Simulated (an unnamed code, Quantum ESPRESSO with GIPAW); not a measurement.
# 137Ba and 17O NMR of BaTiO3, calculated, part 2 of 2

The task is to compute the NMR parameters of BaTiO3 site by site.

**The experiment.** The 137Ba shift is 391 ppm against aqueous Ba2+, in “NMR spectroscopy of electroceramics – Applications to lead-free perovskite oxides” (Groszewicz, Open Ceramics 5, 100083, 2021), quoting earlier work.

Quantum ESPRESSO with GIPAW; PBE.

So far. Step 3 (Shieldings): Ba and Ti sit on cubic site symmetry, where the tensor must be isotropic. An axis of order three or more runs through O, so two principal values coincide and the skew is ±1. In this run the largest span is that of O (site symmetry 4/mmm), with principal values -517.2, -517.2 and -31.3 ppm.

## (4) Field gradients

17O has a quadrupole moment, which couples to the field gradient and broadens the lines. The gradient is a property of the ground-state density and needs no response; it is taken from a second code that counts the whole PAW charge. C_Q = eQV_zz/h, with Q = -0.02558 barn for 17O.

This step: DFT, PBE, plane-wave PAW, default files (PAW set soft_2), scalar-relativistic, field gradients (unnamed code), on the same atoms.

The gradients were asked for in a first single point on this cell, whose log ends:

```text
[... set-up, SCF cycles and energies left out ...]
--- PAW observables at the nuclei: V_zz in 10²¹ V/m², potentials from the cell's mean, atoms counted from 1 ---
  atom   1  Ba V_zz =    +0.000000   η = 0.0000   by run symmetry: forbidden   C_q = +0.0000 MHz
  atom   2  Ti V_zz =    +0.000000   η = 0.0000   by run symmetry: forbidden   C_q = +0.0000 MHz
  atom   3  O  V_zz =    +2.518850   η = 0.0000   by run symmetry: allowed   C_q = -1.5580 MHz
  atom   4  O  V_zz =    +2.518850   η = 0.0000   by run symmetry: allowed   C_q = -1.5580 MHz
  atom   5  O  V_zz =    +2.518850   η = 0.0000   by run symmetry: allowed   C_q = -1.5580 MHz
[the lines on potentials at the nuclei are left out]
```

Wall time 1.4 s (4 threads of AMD EPYC 9R45, shared host); peak memory 0.48 GiB.

gipaw.x (job efg) gives them too; on PAW files it lacks the augmentation charge of neighbouring atoms. V_zz in 10²¹ V/m²:

| site | unnamed code | gipaw.x | η_Q, first | η_Q, second |
| --- | --- | --- | --- | --- |
| O | 2.519 | 2.919 | 0.00 | 0.00 |

Among gradients over 0.05 the ratio is farthest from one on O, by 16 %; the first column is used below.

Among nuclei of half-integer spin the second-order effect is largest for 17O on O (spin 5/2, C_Q -1.56 MHz): at 9.4 T it moves the centre of gravity of the MAS line by -4.9 ppm from δ_iso, and by a quarter of that at twice the field, by δ_Q = −(3/40)(C_Q/ν0)²(1 + η²/3)[I(I+1) − 3/4]/[I²(2I−1)²] × 10⁶ ppm with ν0 = 54.3 MHz.

## (5) NMR parameters by site

Covalently bonded atoms count as neighbours within 1.18 times the sum of their radii. Otherwise a cation's neighbours lie within 1.2 times its shortest bond (1.3 for large cations, each anion's radius taken off where they differ), and an anion's are the cations that count it.

| site | atom no. | atoms in cell | surroundings | bonds (Å) | σ_iso (ppm) | C_Q (MHz) | η_Q |
| --- | --- | --- | --- | --- | --- | --- | --- |
| Ba | 1 | 1 | BaO12 | 2.833 | 4835 | 0.00 | 0.00 |
| Ti | 2 | 1 | TiO6 | 2.003 | -401 | 0.00 | 0.00 |
| O | 3 | 3 | bound to Ti2Ba4 | 2.00 to 2.83 | -355.2 | -1.56 | 0.00 |

Simulated spectrum: 17O fast MAS, 9.4 T (54.3 MHz), central transition to second order, lines broadened by 1.5 ppm; the axis counts ppm from the isotropic position of O, as −Δσ; rigid lattice, with dipolar and J couplings and satellite transitions left out.

offset (ppm), intensity and a bar:
```
      4.7       0.00 
      3.9       0.00 
      3.2       0.01 
      2.5       0.01 
      1.8       0.01 
      1.1       0.02 #
      0.4       0.03 #
     -0.3       0.07 ##
     -1.0       0.32 ##########
     -1.8       0.85 #########################
     -2.3       1.00 ##############################
     -2.4       0.99 ##############################
     -3.2       0.80 ########################
     -3.9       0.67 ####################
     -4.6       0.63 ###################
     -5.3       0.62 ###################
     -6.0       0.67 ####################
     -6.8       0.78 ########################
     -7.2       0.83 #########################
     -7.4       0.81 ########################
     -8.2       0.48 ##############
     -8.9       0.20 ######
     -9.6       0.13 ####
    -10.3       0.11 ###
    -11.0       0.10 ###
    -11.7       0.08 ##
    -12.4       0.05 #
    -13.1       0.02 
    -13.9       0.01 
    -14.5       0.00 
    -15.3       0.00 
    -16.0       0.00 
    -16.7       0.00 
    -17.4       0.00 
    -18.1       0.00 
    -18.8       0.00
```

Most prominent maxima (ppm: height): -2.3: 1.00, -7.2: 0.83.

## (6) Result

Each row names what was changed: another mesh tests the sampling of the zone; another functional shows how far the paramagnetic term hangs on the exchange-correlation form; another cutoff tests the basis.

Changes of σ_iso (ppm) against the run above (PBE, cutoffs 60 and 580 Ry, mesh 7×7×7). A run is marked as doubtful where the f-sum miss passes 0.015 electrons, or that much for each three atoms in larger cells (with Tl, Pb, Hg, Bi or Sn a third of that, or a mesh spacing over 0.26 Å⁻¹), or where the susceptibility is unphysically large.

```csv
run,f-sum miss,Ba,Ti,O
mesh 9×9×9,0.0035,-0.4,-3.4,-2.8
LDA,0.0088,-100.0,-37.4,-25.6
cutoffs 40 and 480 Ry (coarse on purpose),0.020,+1.2,+21.5,+3.7
mesh 5×5×5 (marked),0.072,+1.3,+26.0,+23.0
Wu-Cohen,0.0087,-57.1,-7.4,-12.3
cutoffs 70 and 580 Ry,0.0066,+0.2,-2.5,+0.3
```

The largest move is -100.0 ppm, on Ba, from LDA.

## (7) Against experiment

Without a fitted line the measured shift still tests the calculation: for an exact theory σ + δ is one number for all compounds of a nucleus, up to the shape term, which is left out of σ and differs by some ppm between compounds.

```csv
"nucleus, site",σ_iso (ppm),measured δ (ppm),σ + δ (ppm),"σ + δ of other compounds, same level"
"137Ba, Ba",4835,391,5226,BaO 5176
```

## (8) Results

- 137Ba shielding without shape term: 4835 ppm
- 17O shielding without shape term: -355.2 ppm
- 17O size of C_Q: 1.56 MHz
- 47Ti shielding without shape term: -401 ppm

137Ba has one site (BaO12), with isotropic shielding 4835 ppm (shape term left out). A shift needs a reference, δ = σ_ref − σ, fixed on measured compounds; for 137Ba of this kind at this level too few were at hand, or they scattered too widely about a line, so none is given. For 137Ba, σ + δ is 5226 ppm here and 5176 ppm in BaO: with that reference and slope one the shift would be off by -50 ppm. Going to mesh 9×9×9 changes no isotropic shielding by more than 3.5 ppm, a first measure of the error left in that respect. Going to cutoffs 70 and 580 Ry changes no isotropic shielding by more than 2.5 ppm, a first measure of the error left in that respect. The run with cutoffs 40 and 480 Ry is off by 1.2 ppm on Ba, and by 21.5 ppm at most. The largest change with the functional is 100.0 ppm in absolute shielding; part of that drops out once each functional has its own reference line. Spin-orbit coupling is missing, which matters for Ba. The scalar-relativistic files are used with non-relativistic response operators, which weighs most on the heavy atoms' own shieldings. In PBE checks against another PAW code, field gradients made this way came out 2 to 6 % larger on O (three silicas and corundum) and 10 % smaller on Al (corundum alone). This build of gipaw.x prints that it is not audited and that its numbers are no references by themselves. It also reports spline_ps as false although the input sets it; why was not traced. Without spin-orbit coupling, gradients at and beside the heavy atoms are unsure. pw.x warned of eigenvalues not converged in some cycles of 6 ground-state runs, which then met the threshold.

[Banner, clock, file and message-heading lines were taken out of the pw.x and gipaw.x logs.]

[Logs are printed without paths, hosts, clocks, repeated set-up lines and the standing remarks that a program may print on its own settings, such as how far it seeks lower states.]

[Hosts, paths, dates, database ids (printed as entryN), source tags and the programs' standing remarks are cut or masked in the printed files.]

[Where no reference line passes its bar on scatter, no shift is given, so a measured shift of this compound may stand uncompared.]

[This study's Quantum ESPRESSO runs used a patched development version (8.0dev).]
